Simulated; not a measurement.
**Al2O3 (Corundum): G0W0 against the exchange fraction of its start**

Wanted: the sensitivity of G0W0 for Al2O3 (Corundum) to the exact-exchange fraction.

Method: G0W0 on a series of starts, plane waves, PAW.

**Experimental background.**

- Gap 8.7 eV: optical band gap of host from absorption; optical absorption, quoted from earlier work; bulk crystal (high-purity reference sample) (quoted in “Multi-petahertz electron interference in Cr:Al2O3 solid-state material”, 2018, pmc:5906618).

This is a report of a sequence of runs, with most program output left out.

**1. The starting structure**

The structure is trigonal, space group R-3c (No. 167). The conventional cell has a = 4.760 Å, b = 4.760 Å, c = 12.996 Å, α = 90.00°, β = 90.00°, γ = 120.00°. Nearest to Al lie 6 O at 1.85 to 1.97 Å. Nearest to O lie 4 Al at 1.85 to 1.97 Å. Farther neighbours and most contacts between anions are not listed.

The cell and positions come from the Crystallography Open Database and are kept as given unless a step says otherwise.

**2. Start PBE**

G0W0 replaces the xc potential by the self-energy, built once from these orbitals. Only a window of levels is corrected, while the sums run over the empty bands that the input names. This step takes PAW set soft_1 files.

This step: G0W0 on PBE, plane waves, PAW; PAW set soft_1.

input.yaml

```yaml
crystal:
  lattice:
    - [2.38025, 1.3742379782, 4.3318666667]
    - [-2.38025, 1.3742379782, 4.3318666667]
    - [0.0, -2.7484759565, 4.3318666667]
  atoms:
    - { symbol: Al, position: [0.35216, 0.35216, 0.35216] }
    - { symbol: Al, position: [0.14784, 0.14784, 0.14784] }
    - { symbol: Al, position: [0.64784, 0.64784, 0.64784] }
    - { symbol: Al, position: [0.85216, 0.85216, 0.85216] }
    - { symbol: O, position: [0.55668, 0.94332, 0.25] }
    - { symbol: O, position: [0.25, 0.55668, 0.94332] }
    - { symbol: O, position: [0.94332, 0.25, 0.55668] }
    - { symbol: O, position: [0.44332, 0.05668, 0.75] }
    - { symbol: O, position: [0.75, 0.44332, 0.05668] }
    - { symbol: O, position: [0.05668, 0.75, 0.44332] }
kpoints:
  mp_grid: { grid: [4, 4, 4] }
hamiltonian:
  xc: pbe
  pseudopotentials: { kind: paw, paw: { folder: soft_1 } }
scf:
  occupations: { method: fixed }
gw:
  n_empty_bands: 354
  ecut_chi: 150.0
  qp_bands: [v3, c3]
  qp_kpoints: band_edges
  screening: { model: contour_deformation }
```

The run is started by

```
> dft run input.yaml --threads 4 --pin off --max-ram 138240MiB --backend cuda --events-out ev --progress --plain --runs-dir out --devices 1 --max-vram 26GiB
```

The job ended after 16 s (1 × NVIDIA H100 80GB HBM3 (shared by 3 runs) with 4 threads of AMD EPYC 7R13 (Zen 3), shared host; peak memory 1.4 GiB; 22 s of CPU time).

Numbers from this step:

```yaml
bands_summed: 378
rpa_eps_infinity_on_this_mesh_eigenvalues: 3.063, 3.091, 3.091
plane_waves_in_the_screening_matrix: 339
q_points_in_the_mesh: 64
g0w0_gap_on_the_mesh: 8.898 eV
k_of_the_valence_top: 0, 0, 0
k_of_the_conduction_bottom: 0, 0, 0
starting_gap_on_the_mesh: 6.219 eV
z_at_the_valence_top: 0.8079
z_at_the_conduction_bottom: 0.8504
least_direct_g0w0_gap_on_the_computed_points: 8.898 eV
```

The gap on the mesh goes from 6.22 eV to 8.90 eV, a correction of +2.68 eV. Between the two edge states, bare exchange in place of the xc potential would open the gap by 10.78 eV, and correlation takes back 8.10 eV.

**3. Start PBE with 20 % screened exact exchange**

The share of exact exchange in the start is moved, to follow start and result together. These starts are built on PBE, whatever the semilocal base run was.

This step: G0W0 on PBE, screened, (fraction 0.2, omega 0.2078 1/A), plane waves, PAW; PAW set soft_1.

input.yaml: that of step 2 with these lines changed.

```diff
@@ -19,3 +19,6 @@
 hamiltonian:
-  xc: pbe
+  xc:
+    exchange: pbe
+    correlation: pbe
+    exx: { coeff: 0.2, omega: 0.2078 }
   pseudopotentials: { kind: paw, paw: { folder: soft_1 } }
```

Elapsed: 42 s, on 1 × NVIDIA H100 80GB HBM3 (shared by 3 runs) with 4 threads; peak memory 1.8 GiB.

This step gave:

```
bands summed                                 : 378
RPA ε∞ on this mesh (eigenvalues)            : 2.761, 2.781, 2.781
plane waves in the screening matrix          : 339
q-points in the mesh                         : 64
G0W0 gap on the mesh                         : 9.546 eV
k of the valence top                         : 0, 0, 0
k of the conduction bottom                   : 0, 0, 0
starting gap on the mesh                     : 7.704 eV
Z at the valence top                         : 0.8282
Z at the conduction bottom                   : 0.8667
least direct G0W0 gap on the computed points : 9.546 eV
```

Against the run with 4×4×4 mesh, 354 empty bands, screening to 150 eV, PAW set soft_1 files on PBE, the gap moves by +0.65 eV, while the start moved by +1.48 eV.

**4. Start PBE with 35 % screened exact exchange**

This step: G0W0 on PBE, screened, (fraction 0.35, omega 0.2078 1/A), plane waves, PAW; PAW set soft_1.

input.yaml: that of step 3 with these lines changed.

```diff
@@ -22,3 +22,3 @@
     correlation: pbe
-    exx: { coeff: 0.2, omega: 0.2078 }
+    exx: { coeff: 0.35, omega: 0.2078 }
   pseudopotentials: { kind: paw, paw: { folder: soft_1 } }
```

Run time: 52 s. Hardware: 1 × NVIDIA H100 80GB HBM3 (shared by 3 runs) with 4 threads; peak memory 1.8 GiB; 64 s of CPU time.

Numbers from this step:

| Item | Value |
| --- | --- |
| bands summed | 378 |
| RPA ε∞ on this mesh (eigenvalues) | 2.583, 2.599, 2.599 |
| plane waves in the screening matrix | 339 |
| G0W0 gap on the mesh | 9.988 eV |
| k of the valence top | 0, 0, 0 |
| k of the conduction bottom | 0, 0, 0 |
| starting gap on the mesh | 8.852 eV |
| least direct G0W0 gap on the computed points | 9.988 eV |

Against the run with 4×4×4 mesh, 354 empty bands, screening to 150 eV, PAW set soft_1 files on PBE with 20 % screened exact exchange, the gap moves by +0.44 eV, while the start moved by +1.15 eV.

**5. Start PBE with 50 % screened exact exchange**

This step: G0W0 on PBE, screened, (fraction 0.5, omega 0.2078 1/A), plane waves, PAW; PAW set soft_1.

input.yaml: that of step 4 with these lines changed.

```diff
@@ -22,3 +22,3 @@
     correlation: pbe
-    exx: { coeff: 0.35, omega: 0.2078 }
+    exx: { coeff: 0.5, omega: 0.2078 }
   pseudopotentials: { kind: paw, paw: { folder: soft_1 } }
```

Run time: 52 s. Hardware: 1 × NVIDIA H100 80GB HBM3 (shared by 3 runs) with 4 threads; peak memory 1.8 GiB; 62 s of CPU time.

Numbers from this step:

```
bands summed                                 : 378
RPA ε∞ on this mesh (eigenvalues)            : 2.435, 2.448, 2.448
plane waves in the screening matrix          : 339
G0W0 gap on the mesh                         : 10.40 eV
k of the valence top                         : 0, 0, 0
k of the conduction bottom                   : 0, 0, 0
starting gap on the mesh                     : 10.03 eV
least direct G0W0 gap on the computed points : 10.40 eV
```

Against the run with 4×4×4 mesh, 354 empty bands, screening to 150 eV, PAW set soft_1 files on PBE with 35 % screened exact exchange, the gap moves by +0.41 eV, while the start moved by +1.17 eV.

**6. Start PBE with 75 % screened exact exchange**

This step: G0W0 on PBE, screened, (fraction 0.75, omega 0.2078 1/A), plane waves, PAW; PAW set soft_1.

input.yaml: that of step 5 with these lines changed.

```diff
@@ -22,3 +22,3 @@
     correlation: pbe
-    exx: { coeff: 0.5, omega: 0.2078 }
+    exx: { coeff: 0.75, omega: 0.2078 }
   pseudopotentials: { kind: paw, paw: { folder: soft_1 } }
```

It took 47 s on 1 × NVIDIA H100 80GB HBM3 (shared by 3 runs) with 4 threads; peak memory 1.8 GiB; 64 s of CPU time.

Numbers from this step:

```
bands summed                                 : 378
RPA ε∞ on this mesh (eigenvalues)            : 2.238, 2.247, 2.247
plane waves in the screening matrix          : 339
G0W0 gap on the mesh                         : 11.01 eV
k of the valence top                         : 0, 0, 0
k of the conduction bottom                   : 0, 0, 0
starting gap on the mesh                     : 12.03 eV
least direct G0W0 gap on the computed points : 11.01 eV
```

Against the run with 4×4×4 mesh, 354 empty bands, screening to 150 eV, PAW set soft_1 files on PBE with 50 % screened exact exchange, the gap moves by +0.62 eV, while the start moved by +2.00 eV.

**7. Start PBE with 90 % screened exact exchange**

This step: G0W0 on PBE, screened, (fraction 0.9, omega 0.2078 1/A), plane waves, PAW; PAW set soft_1.

input.yaml: that of step 6 with these lines changed.

```diff
@@ -22,3 +22,3 @@
     correlation: pbe
-    exx: { coeff: 0.75, omega: 0.2078 }
+    exx: { coeff: 0.9, omega: 0.2078 }
   pseudopotentials: { kind: paw, paw: { folder: soft_1 } }
```

The job ended after 64 s (1 × NVIDIA H100 80GB HBM3 (shared by 3 runs) with 4 threads; peak memory 1.8 GiB; 62 s of CPU time).

This step gave:

```
bands summed                                 : 378
RPA ε∞ on this mesh (eigenvalues)            : 2.142, 2.150, 2.150
plane waves in the screening matrix          : 339
G0W0 gap on the mesh                         : 11.35 eV
k of the valence top                         : 0, 0, 0
k of the conduction bottom                   : 0, 0, 0
starting gap on the mesh                     : 13.25 eV
least direct G0W0 gap on the computed points : 11.35 eV
```

Against the run with 4×4×4 mesh, 354 empty bands, screening to 150 eV, PAW set soft_1 files on PBE with 75 % screened exact exchange, the gap moves by +0.34 eV, while the start moved by +1.22 eV.

**8. The series**

All with 4×4×4 mesh, 354 empty bands, screening to 150 eV, PAW set soft_1 files. The hybrids mix exact exchange into PBE, at short range alone; the row at zero is PBE. Times are wall times on 1 × NVIDIA H100 80GB HBM3 (shared by 3 runs) with 4 threads of AMD EPYC 7R13 (Zen 3), shared host, good to a factor of about two.

```csv
exact-exchange fraction,starting gap (eV),G0W0 gap (eV),shift (eV),mean RPA ε∞,time
0,6.22,8.90,+2.68,3.08,16 s
0.2,7.70,9.55,+1.84,2.77,42 s
0.35,8.85,9.99,+1.14,2.59,52 s
0.5,10.03,10.40,+0.37,2.44,52 s
0.75,12.03,11.01,−1.01,2.24,47 s
0.9,13.25,11.35,−1.90,2.15,64 s
```

How the two edges are built up, in eV (the quasiparticle level is the starting level plus Σx plus Σc less Vxc):

```csv
run,edge,start,Σx,Σc,Vxc,Z,QP
PBE,valence top,7.71,-26.91,4.17,-21.39,0.81,6.35
PBE,conduction bottom,13.93,-11.39,-3.93,-16.64,0.85,15.25
PBE with 90 % screened exact exchange,valence top,2.91,-26.99,2.89,-26.16,0.88,4.96
PBE with 90 % screened exact exchange,conduction bottom,16.16,-9.96,-3.31,-13.43,0.91,16.31
```

For a hybrid start, Vxc holds its share of exact exchange.

**9. What came out**

```json
{
  "PBE": "start 6.22 eV, G0W0 8.90 eV",
  "PBE with 20 % screened exact exchange": "start 7.70 eV, G0W0 9.55 eV",
  "PBE with 35 % screened exact exchange": "start 8.85 eV, G0W0 9.99 eV",
  "PBE with 50 % screened exact exchange": "start 10.03 eV, G0W0 10.40 eV",
  "PBE with 75 % screened exact exchange": "start 12.03 eV, G0W0 11.01 eV",
  "PBE with 90 % screened exact exchange": "start 13.25 eV, G0W0 11.35 eV",
  "known limits": "not at the basis limit"
}
```

What this shows: From 0 to 0.9 the starting gap changes by +7.03 eV and the G0W0 gap by +2.45 eV, while the mean ε∞ goes from 3.08 to 2.15. The correction changes sign near 0.57, where start and G0W0 agree at about 10.56 eV. Against experiment, by G0W0@PBE: the gap of 8.90 eV lies +0.20 eV from the measured 8.7 eV (optical, quoted 2018). An exciton line or allowed optical edge lies below the quasiparticle gap by the binding energy; a forbidden edge can push the onset above it. The fundamental gap at the top of the series is 11.35 eV. These are gaps on a coarse mesh. The calculation has static nuclei and no excitons; a measured gap holds zero-point and thermal motion, which mostly lowers it. Bands and cutoff are finite, so the gap is not at the basis limit. The miss can reach some tenths of an eV and take either sign; the mesh is an error of its own.

[Paths, hosts, dates, memory and timing lines, banners, echoed tables and standing remarks are left out of the program output.]

[Logs are printed without paths, hosts, clocks, repeated set-up lines and the standing remarks that a program may print on its own settings, such as how far it seeks lower states.]

[Runs of the session that timed out or met a known fault of the program may be left out.]

[Cells called generated may have been cut or substituted from an entry of the Crystallography Open Database or the Materials Project.]

[Hosts, paths, dates, database ids (printed as entryN), source tags and the programs' standing remarks are cut or masked in the printed files.]
